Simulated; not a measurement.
# Levels of theory for the phonons of LaS (Fm-3m), part 2 of 2

Aim: how much do the phonons of LaS (Fm-3m) hang on the functional and the potentials, and what does each cost?

DFT PBEsol, scalar-relativistic, plane waves, PAW; PAW set soft_1 (the session's first sound run).

So far. Step 3 (Relaxing to small forces for the phonons): The forces vanish by symmetry and the pressure is 0.000 GPa, within the tolerances set. The cell now holds 24.45 Å³/atom.

### 4. Phonons at this level, cutoff 420 eV, level PBEsol, PAW; PAW set soft 1

Phonons at the base level, against which the other rungs are read.

input.yaml

```yaml
crystal:
  lattice:
    - [0.0, 2.9024576114, 2.9024576114]
    - [2.9024576114, 0.0, 2.9024576114]
    - [2.9024576114, 2.9024576114, 0.0]
  atoms:
    - { symbol: La, position: [0.0, 0.0, 0.0] }
    - { symbol: S, position: [0.5, 0.5, 0.5] }
kpoints:
  mp_grid: { grid: [12, 12, 12] }
hamiltonian:
  xc: pbesol
  pseudopotentials: { kind: paw, paw: { folder: soft_1 }, xc_functional: pbe }
scf:
  occupations: { method: methfessel_paxton, width: 0.2 }
output:
  eigenvalues: true
phonons:
  method: dfpt
```

Command:

```
$ dft run input.yaml --threads 4 --pin off --max-ram 16384MiB --backend cpu --events-out ev --progress --plain --runs-dir out
```

Numbers of over 12 decimals in the logs are rounded to 6 here.

Log:

```text
[...]
Crystal: 2 atoms, lattice volume = 48.902 Å³
Basis set: ecut = 420 eV, 941 PW (Γ), exchange–correlation on 60×60×60 points (8 copies of the dense FFT grid, shifted against one another)
Bands: 13, of which v1, the nominal top of the filled ones, is band 9 counted from 1 (8 counted from 0)
Symmetry: 48 space group operations
k-points: 163 of 1728 (irreducible under 8 space group operations, time reversal used)
[...]
SCF iter   1: F=—  HF=-7051.010316 eV  |F-HF|=—  |Δ(HF+E_count)|=         —  Δρ=2.73e-2  dr2=5.84e-1  ethr=3.10e-3  ⟨swp⟩=5.0  Hψ=11316  notcnv=0
[...]
SCF iter   2: F=—  HF=-7050.869282 eV  |F-HF|=—  |Δ(HF+E_count)|=   1.41e-1  S|Δr|=    0.00e0  Δρ=1.23e-2  dr2=8.32e-2  ethr=3.10e-3  ⟨swp⟩=5.3  Hψ=19033  notcnv=0
automatic band count: the SCF goes on with 17 bands, as 13 were too few: they end inside the smearing window of the response
SCF iter   3: F=—  HF=-7050.851743 eV  |F-HF|=—  |Δ(HF+E_count)|=   1.75e-2  S|Δr|=    0.00e0  Δρ=4.66e-3  dr2=1.09e-2  ethr=4.90e-4  ⟨swp⟩=2.3  Hψ=5399  notcnv=0  defer=208
[...]
SCF iter  10: F=-7050.849440 eV  HF=-7050.849440 eV  |F-HF|=9.09e-13  |Δ(HF+E_count)|=  6.37e-12  S|Δr|=    0.00e0  Δρ=2.16e-8  dr2=8.93e-14  ethr=1.00e-12  ⟨swp⟩=10.7  Hψ=13328  notcnv=0
SCF 1 converged in 10 iterations: F = -7050.849440 eV  dr2 = 8.93e-14
[...]
DFPT response loops at Γ: preconditioner auto → Kerker (q_TF=auto, 2.288 Å⁻¹) (partly filled bands, converged f_vac=0.000); β = 1.00, the filter's whole step (`scf.mixing.beta` (0.50) is not read by the response loops under this deck's `scf.mixing.preconditioner`; to damp them name `kerker` or `kerker_dos`, under which they read `scf.mixing.beta`, and type it under 1.00, their step now; both keys bind the ground state too); Broyden in place of MSR1
SCF converged after 10 iterations
[...]
Free energy (F): -7050.849440 eV
[...]
Internal energy: -7050.850026 eV  (E = F + TS)
E sigma→0 (E₀):  -7050.849586 eV
Entropy (-TS):   0.000586 eV (0.293 meV/atom)
Fermi energy:    11.848432 eV
[...]
--- Band table (eV; the first three rows and the last of 163) ---
  k-point 0: bands = [... 5 lower, 8.6451, 8.6451, 8.6451, 12.0405, 12.0405, 12.0405, 13.0489, 13.0489, ... 4 higher]
  k-point 1: bands = [... 5 lower, 8.3903, 8.4887, 8.4887, 11.9986, 12.1448, 12.1448, 13.2225, 13.2225, ... 4 higher]
  k-point 2: bands = [... 5 lower, 7.8007, 8.1240, 8.1240, 11.9826, 12.4296, 12.4296, 13.5258, 13.5258, ... 4 higher]
  k-point 162: bands = [... 5 lower, 7.1228, 8.1804, 8.1804, 12.3320, 12.3320, 13.7025, 13.7025, 13.7645, ... 4 higher]
--- Phonons (Γ-DFPT): 2 representative perturbations + reference, on 163 of 1728 k-points (Σ response iterations 6) ---
  k mesh reduced under 8 symmetry operations, with k and −k counted as one. Each operation leaves every solved perturbation unchanged. A smaller set is not used because it would not reduce the number of displacements times k-points to solve
  ASR residual: 2.252e-5 → 0.000e0 eV/Å²; symmetrization residual: 1.507e-6 eV/Å²
  ASR residual per site (eV/Å²): 2.25e-5 9.01e-6
  Γ frequencies (cm⁻¹): 0.00 0.00 0.00 268.29 268.29 268.29
  non-analytic LO–TO correction: not included (Born effective charges unavailable; polar crystals: no LO–TO splitting at Γ)
```

Run time: 10 s. Hardware: 4 threads of Arm Neoverse V1, shared host; peak memory 0.7 GiB; 39 s of CPU time.

Numbers from this step:

```yaml
sum_rule_residual_before_enforcement: 2.25e-5 eV/Å²
point_group: m-3m
highest_optical_mode_at_the_zone_centre_no_lo_to_term: 268.3 cm⁻¹
lowest_optical_zone_centre_mode: 268.3 cm⁻¹
```

Patterns of degenerate modes are one choice out of their space. The modes at Γ (shares of kinetic energy by element, %):

| mode | frequency (cm⁻¹) | symmetry | La % | S % |
| --- | --- | --- | --- | --- |
| 1 | 0.0 | acoustic | 81 | 19 |
| 2 | 0.0 | acoustic | 81 | 19 |
| 3 | 0.0 | acoustic | 81 | 19 |
| 4 | 268.3 | T1u | 19 | 81 |
| 5 | 268.3 | T1u | 19 | 81 |
| 6 | 268.3 | T1u | 19 | 81 |

Displacements in mode 4 (268.3 cm⁻¹), the largest set to 1:
```
La1 -0.23  0.00  0.00
S2   1.00  0.00  0.00
```

Acoustic zeros apart, the lowest mode solved is real, 268 cm⁻¹.

### 5. Relaxation at the next level, cutoff 420 eV, level LDA, PAW; PAW set soft 1

LDA is the simplest rung. It overbinds, so a smaller cell is to be expected. The cell is relaxed at this level first, starting from the base cell; the level goes from PBEsol, PAW; PAW set soft_1 to LDA, PAW; PAW set soft_1.

This step: DFT LDA, scalar-relativistic, plane waves, PAW; PAW set soft_1.

input.yaml, the sections that differ from step 4:

```yaml
hamiltonian:
  xc: lda
  pseudopotentials: { kind: paw, paw: { folder: soft_1 }, xc_functional: pbe }
output:
  forces: true
  stress: true
  eigenvalues: true
relax:
  adjacent_minimum: "off"
  f_tol: 0.001
  max_steps: 60
  cell: { stress_tol: 0.01 }
# crystal, kpoints, scf: as in step 4
# phonons: removed
```

Log:

```text
[...]
Crystal: 2 atoms, lattice volume = 48.902 Å³
Basis set: ecut = 420 eV, 941 PW (Γ)
Bands: 13, of which v1, the nominal top of the filled ones, is band 9 counted from 1 (8 counted from 0)
Symmetry: 48 space group operations
[...]
k-points: 72 of 1728
[...]
k-point 71: bands = [... 5 lower, 7.2167, 8.3451, 8.3451, 12.4369, 12.4369, 13.8019, 13.8019, 13.8669]
--- Relaxed structure (4 steps of the walk, 3 accepted, 1 SCFs on fresh bases) ---
[...]
cell:  # Å, volume = 47.9604 Å³
    - [0, 2.883705, 2.883705]
    - [2.883705, 0, 2.883705]
    - [2.883705, 2.883705, 0]
  atoms:
    - { symbol: La, position: [0, 0, 0] }
    - { symbol: S, position: [0.500000, 0.500000, 0.500000] }
[key lines of the parts left out:]
SCF converged after 6 iterations
Free energy (F): -6950.394701 eV
Fermi energy:    11.949592 eV
P = ⅓ Tr σ = 0.0009 GPa (0.009 kbar)
```

Run time: 4.8 s. Hardware: 4 threads; peak memory 0.38 GiB.

The steps of the relaxation:

| step | energy less that of the first step (eV) | largest force component (eV/Å) | pressure (GPa) | volume (Å³) |
| --- | --- | --- | --- | --- |
| 1 | 0.0000 | 0.0000 | -1.77 | 48.90 |
| 2 | 0.0063 | 0.0000 | 2.90 | 46.61 |
| 3 | -0.0054 | 0.0000 | -0.09 | 48.01 |
| 4 | -0.0054 | 0.0000 | 0.00 | 47.96 |
| 5* | -0.0053 | 0.0000 | 0.00 | 47.96 |

Relaxation steps marked * repeat the geometry before them on a plane-wave basis chosen anew for their cell, so energy and pressure can jump there. Relaxation step 2 was tried and not accepted.

The run keeps the 48 symmetry operations that it works with, so distortions that break them were not tested.

| conventional cell, symmetrised | before | after | change |
| --- | --- | --- | --- |
| a (Å) | 5.805 | 5.767 | -0.6 % |
| b (Å) | 5.805 | 5.767 | -0.6 % |
| c (Å) | 5.805 | 5.767 | -0.6 % |
| volume (Å³/atom) | 24.45 | 23.98 | -1.9 % |

The relaxed structure:

```cif
data_structure
_symmetry_space_group_name_H-M 'P 1'
_symmetry_Int_Tables_number 1
_cell_length_a 4.0782
_cell_length_b 4.0782
_cell_length_c 4.0782
_cell_angle_alpha 60.000
_cell_angle_beta 60.000
_cell_angle_gamma 60.000
_cell_volume 47.96
loop_
_atom_site_label
_atom_site_type_symbol
_atom_site_fract_x
_atom_site_fract_y
_atom_site_fract_z
_atom_site_occupancy
La1 La 0.00000 0.00000 0.00000 1
S2 S 0.50000 0.50000 0.50000 1
```

Numbers from this step:

```
pressure        : 8.98e-4 GPa
volume per atom : 23.98 Å³
```

The volume is 23.98 Å³/atom, -1.9 % against the base level.

The cell shrank by 1.9 % in volume.

### 6. Phonons at this level, cutoff 420 eV, level LDA, PAW; PAW set soft 1

Phonons at this level's own cell.

input.yaml, the sections that differ from step 5:

```yaml
crystal:
  lattice:
    - [0.0, 2.883704763, 2.883704763]
    - [2.883704763, 0.0, 2.883704763]
    - [2.883704763, 2.883704763, 0.0]
  atoms:
    - { symbol: La, position: [0.0, 0.0, 0.0] }
    - { symbol: S, position: [0.5, 0.5, 0.5] }
output:
  eigenvalues: true
phonons:
  method: dfpt
# kpoints, hamiltonian, scf: as in step 5
# relax: removed
```

Log:

```text
[...]
Crystal: 2 atoms, lattice volume = 47.960 Å³
Basis set: ecut = 420 eV, 941 PW (Γ), exchange–correlation on 60×60×60 points (8 copies of the dense FFT grid, shifted against one another)
Bands: 13, of which v1, the nominal top of the filled ones, is band 9 counted from 1 (8 counted from 0)
Symmetry: 48 space group operations
k-points: 163 of 1728 (irreducible under 8 space group operations, time reversal used)
[...]
k-point 2: bands = [... 5 lower, 7.9162, 8.2347, 8.2347, 12.0839, 12.5339, 12.5339, 13.6440, 13.6440, ... 4 higher]
  k-point 162: bands = [... 5 lower, 7.2166, 8.3451, 8.3451, 12.4369, 12.4369, 13.8019, 13.8019, 13.8669, ... 4 higher]
[...]
ASR residual: 1.744e-4 → 0.000e0 eV/Å²; symmetrization residual: 2.205e-6 eV/Å²
  ASR residual per site (eV/Å²): 1.74e-4 5.64e-5
  Γ frequencies (cm⁻¹): 0.00 0.00 0.00 275.56 275.56 275.56
[...]
[key lines of the parts left out:]
SCF converged after 9 iterations
Free energy (F): -6950.394701 eV
Fermi energy:    11.949592 eV
```

Elapsed: 10 s, on 4 threads; peak memory 0.67 GiB.

Patterns of degenerate modes are one choice out of their space. The modes at Γ (shares of kinetic energy by element, %):

| mode | frequency (cm⁻¹) | symmetry | La % | S % |
| --- | --- | --- | --- | --- |
| 1 | 0.0 | acoustic | 81 | 19 |
| 2 | 0.0 | acoustic | 81 | 19 |
| 3 | 0.0 | acoustic | 81 | 19 |
| 4 | 275.6 | T1u | 19 | 81 |
| 5 | 275.6 | T1u | 19 | 81 |
| 6 | 275.6 | T1u | 19 | 81 |

The highest optical mode at the zone centre (no LO-TO term) is 275.6 cm⁻¹, +7.3 cm⁻¹ against the base run, at a volume -1.9 % from the base.

### 7. Relaxation at the next level, cutoff 500 eV, level r2SCAN, PAW; PAW set soft 1

The meta-GGA r2SCAN uses the kinetic energy density and often gives cells nearer experiment than a GGA. The cell is relaxed at this level first, starting from the base cell; the level goes from PBEsol, PAW; PAW set soft_1 to r2SCAN, PAW; PAW set soft_1, with a cutoff of 500 eV.

This step: DFT r2SCAN, scalar-relativistic, plane waves, PAW; PAW set soft_1.

input.yaml

```yaml
crystal:
  lattice:
    - [0.0, 2.9024576114, 2.9024576114]
    - [2.9024576114, 0.0, 2.9024576114]
    - [2.9024576114, 2.9024576114, 0.0]
  atoms:
    - { symbol: La, position: [0.0, 0.0, 0.0] }
    - { symbol: S, position: [0.5, 0.5, 0.5] }
kpoints:
  mp_grid: { grid: [12, 12, 12] }
hamiltonian:
  xc: r2scan
  pseudopotentials: { kind: paw, paw: { folder: soft_1 } }
scf:
  occupations: { method: methfessel_paxton, width: 0.2 }
output:
  forces: true
  stress: true
  eigenvalues: true
relax:
  adjacent_minimum: "off"
  f_tol: 0.001
  max_steps: 60
  cell: { stress_tol: 0.01 }
```

Log:

```text
[...]
Crystal: 2 atoms, lattice volume = 48.902 Å³
Basis set: ecut = 500 eV, 1243 PW (Γ), exchange–correlation on 120×120×120 points (64 copies of the dense FFT grid, shifted against one another)
Bands: 13, of which v1, the nominal top of the filled ones, is band 9 counted from 1 (8 counted from 0)
Symmetry: 48 space group operations
[...]
k-points: 72 of 1728
[...]
k-point 71: bands = [... 5 lower, 6.5851, 7.5264, 7.5264, 12.1959, 12.1959, 13.5868, 13.5868, 13.6354]
--- Relaxed structure (5 steps of the walk, 4 accepted, 1 SCFs on fresh bases) ---
[...]
cell:  # Å, volume = 51.0357 Å³
    - [0, 2.944069, 2.944069]
    - [2.944069, 0, 2.944069]
    - [2.944069, 2.944069, 0]
  atoms:
    - { symbol: La, position: [0, 0, 0] }
    - { symbol: S, position: [0.500000, 0.500000, 0.500000] }
[key lines of the parts left out:]
SCF converged after 6 iterations
Free energy (F): -7175.557643 eV
Fermi energy:    11.717207 eV
P = ⅓ Tr σ = -0.0004 GPa (-0.004 kbar)
```

Run time: 14 s. Hardware: 4 threads; peak memory 0.56 GiB.

Step by step:

| step | energy less that of the first step (eV) | largest force component (eV/Å) | pressure (GPa) | volume (Å³) |
| --- | --- | --- | --- | --- |
| 1 | 0.0000 | 0.0000 | 3.95 | 48.90 |
| 2 | 0.0237 | 0.0000 | -4.51 | 54.28 |
| 3 | -0.0247 | 0.0000 | -0.38 | 51.27 |
| 4 | -0.0250 | 0.0000 | -0.01 | 51.04 |
| 5 | -0.0250 | 0.0000 | 0.00 | 51.04 |
| 6* | -0.0253 | 0.0000 | 0.00 | 51.04 |

Relaxation steps marked * repeat the geometry before them on a plane-wave basis chosen anew for their cell, so energy and pressure can jump there. Relaxation step 2 was tried and not accepted.

Forces are held to the 48 operations that the run works with; a distortion that breaks them can't arise in this run.

| conventional cell, symmetrised | before | after | change |
| --- | --- | --- | --- |
| a (Å) | 5.805 | 5.888 | +1.4 % |
| b (Å) | 5.805 | 5.888 | +1.4 % |
| c (Å) | 5.805 | 5.888 | +1.4 % |
| volume (Å³/atom) | 24.45 | 25.52 | +4.4 % |

The relaxed structure:

```xyz
2
Lattice="0.0000 2.9441 2.9441 2.9441 0.0000 2.9441 2.9441 2.9441 0.0000" Properties=species:S:1:pos:R:3 pbc="T T T"
La    0.0000    0.0000    0.0000
S     2.9441    2.9441    2.9441
```

Numbers from this step:

| Item | Value |
| --- | --- |
| pressure | -4.28e-4 GPa |
| volume per atom | 25.52 Å³ |

The volume is 25.52 Å³/atom, +4.4 % against the base level.

### 8. Phonons at this level, cutoff 500 eV, level r2SCAN, PAW; PAW set soft 1

Phonons at this level's own cell.

input.yaml, the sections that differ from step 7:

```yaml
crystal:
  lattice:
    - [0.0, 2.9440686474, 2.9440686474]
    - [2.9440686474, 0.0, 2.9440686474]
    - [2.9440686474, 2.9440686474, 0.0]
  atoms:
    - { symbol: La, position: [0.0, 0.0, 0.0] }
    - { symbol: S, position: [0.5, 0.5, 0.5] }
output:
  eigenvalues: true
phonons:
  method: dfpt
# kpoints, hamiltonian, scf: as in step 7
# relax: removed
```

Log:

```text
[...]
Crystal: 2 atoms, lattice volume = 51.036 Å³
Basis set: ecut = 500 eV, 1291 PW (Γ), exchange–correlation on 160×160×160 points (125 copies of the dense FFT grid, shifted against one another)
Bands: 13, of which v1, the nominal top of the filled ones, is band 9 counted from 1 (8 counted from 0)
Symmetry: 48 space group operations
k-points: 163 of 1728 (irreducible under 8 space group operations, time reversal used)
[...]
k-point 2: bands = [... 5 lower, 7.2525, 7.5445, 7.5445, 11.8587, 12.2776, 12.2776, 13.3778, 13.3778, ... 4 higher]
  k-point 162: bands = [... 5 lower, 6.5851, 7.5264, 7.5264, 12.1959, 12.1959, 13.5868, 13.5868, 13.6354, ... 4 higher]
[...]
ASR residual: 8.528e-4 → 0.000e0 eV/Å²; symmetrization residual: 4.016e-6 eV/Å²
  ASR residual per site (eV/Å²): 7.89e-6 8.53e-4
  Γ frequencies (cm⁻¹): 0.00 0.00 0.00 258.45 258.45 258.45
[...]
[key lines of the parts left out:]
SCF converged after 10 iterations
Free energy (F): -7175.557645 eV
Fermi energy:    11.717206 eV
```

Run time: 34 s. Hardware: 4 threads; peak memory 1.6 GiB; 2.2 min of CPU time.

Patterns of degenerate modes are one choice out of their space. The modes at Γ (shares of kinetic energy by element, %):

| mode | frequency (cm⁻¹) | symmetry | La % | S % |
| --- | --- | --- | --- | --- |
| 1 | 0.0 | acoustic | 81 | 19 |
| 2 | 0.0 | acoustic | 81 | 19 |
| 3 | 0.0 | acoustic | 81 | 19 |
| 4 | 258.4 | T1u | 19 | 81 |
| 5 | 258.4 | T1u | 19 | 81 |
| 6 | 258.4 | T1u | 19 | 81 |

The highest optical mode at the zone centre (no LO-TO term) is 258.4 cm⁻¹, -9.8 cm⁻¹ against the base run, at a volume +4.4 % from the base.

### 9. The series together

Times are for 4 threads of Arm Neoverse V1, shared host. The runs compared:

| no. | level | highest optical mode at the zone centre (no LO-TO term) (cm⁻¹) | volume per atom (Å³) | time | memory (GiB) |
| --- | --- | --- | --- | --- | --- |
| 1 | PBEsol, PAW; PAW set soft_1 | 268.3 | 24.45 | 10 s | 0.70 |
| 2 | LDA, PAW; PAW set soft_1 | 275.6 | 23.98 | 10 s | 0.67 |
| 3 | r2SCAN, PAW; PAW set soft_1 | 258.4 | 25.52 | 34 s | 1.6 |

### 10. The ladder

All rungs together, with their cost.

Cost is the CPU time of the rung's last relaxation and its phonon run. Ladder, by row:

| level | volume (Å³/atom) | gap on mesh (eV) | highest optical mode at Γ (cm⁻¹) | lowest solved mode, acoustic zeros apart (cm⁻¹) | highest frequency (cm⁻¹) | zero-point energy (eV/cell) | mean ε∞ | core-minutes |
| --- | --- | --- | --- | --- | --- | --- | --- | --- |
| PBEsol, PAW; PAW set soft_1 | 24.45 | 0 | 268.3 | 268.3 | – | – | – | 0.9 |
| LDA, PAW; PAW set soft_1 | 23.98 | 0 | 275.6 | 275.6 | – | – | – | 0.9 |
| r2SCAN, PAW; PAW set soft_1 | 25.52 | 0 | 258.4 | 258.4 | – | – | – | 3.1 |

### 11. Results

| Property | Result |
| --- | --- |
| highest optical mode at the zone centre (no LO-TO term), PBEsol, PAW; PAW set soft_1 | 268 cm⁻¹ |
| highest optical mode at the zone centre (no LO-TO term), LDA, PAW; PAW set soft_1 | 276 cm⁻¹ |
| highest optical mode at the zone centre (no LO-TO term), r2SCAN, PAW; PAW set soft_1 | 258 cm⁻¹ |

**Reading.** No cheaper rung comes within 2 % of the dearest one (r2SCAN, PAW; PAW set soft_1, 258 cm⁻¹) in this frequency. Cost alone does not say which rung is right; that takes a measurement or a higher method. Across the rungs the highest optical mode at the zone centre (no LO-TO term) spans 258 cm⁻¹ (r2SCAN, PAW; PAW set soft_1) to 276 cm⁻¹ (LDA, PAW; PAW set soft_1), a spread of 6.4 % of the base value, while the cell spans 23.98 (LDA, PAW; PAW set soft_1) to 25.52 Å³/atom (r2SCAN, PAW; PAW set soft_1). Rung by rung, a larger cell goes with a softer mode, which suggests that volume drives much of the spread. The phonon runs cost from 38 s (LDA, PAW; PAW set soft_1) to 2.2 min (r2SCAN, PAW; PAW set soft_1) of CPU time. With no gap, or one that is small against the smearing, the frequencies hang on the k mesh and the smearing, most of all near Kohn anomalies. The phonon runs are without spin polarisation, although the cell has an odd electron count. Spin-orbit coupling is left out, which can matter for the heavy elements here. The PAW files were made for PBE and serve the other functionals too. These are harmonic frequencies at zero temperature: anharmonic shifts, linewidths and thermal expansion are left out.

[Logs are printed without paths, hosts, clocks, repeated set-up lines and the standing remarks that a program may print on its own settings, such as how far it seeks lower states.]

[Hosts, paths, dates, database ids (printed as entryN), source tags and the programs' standing remarks are cut or masked in the printed files.]
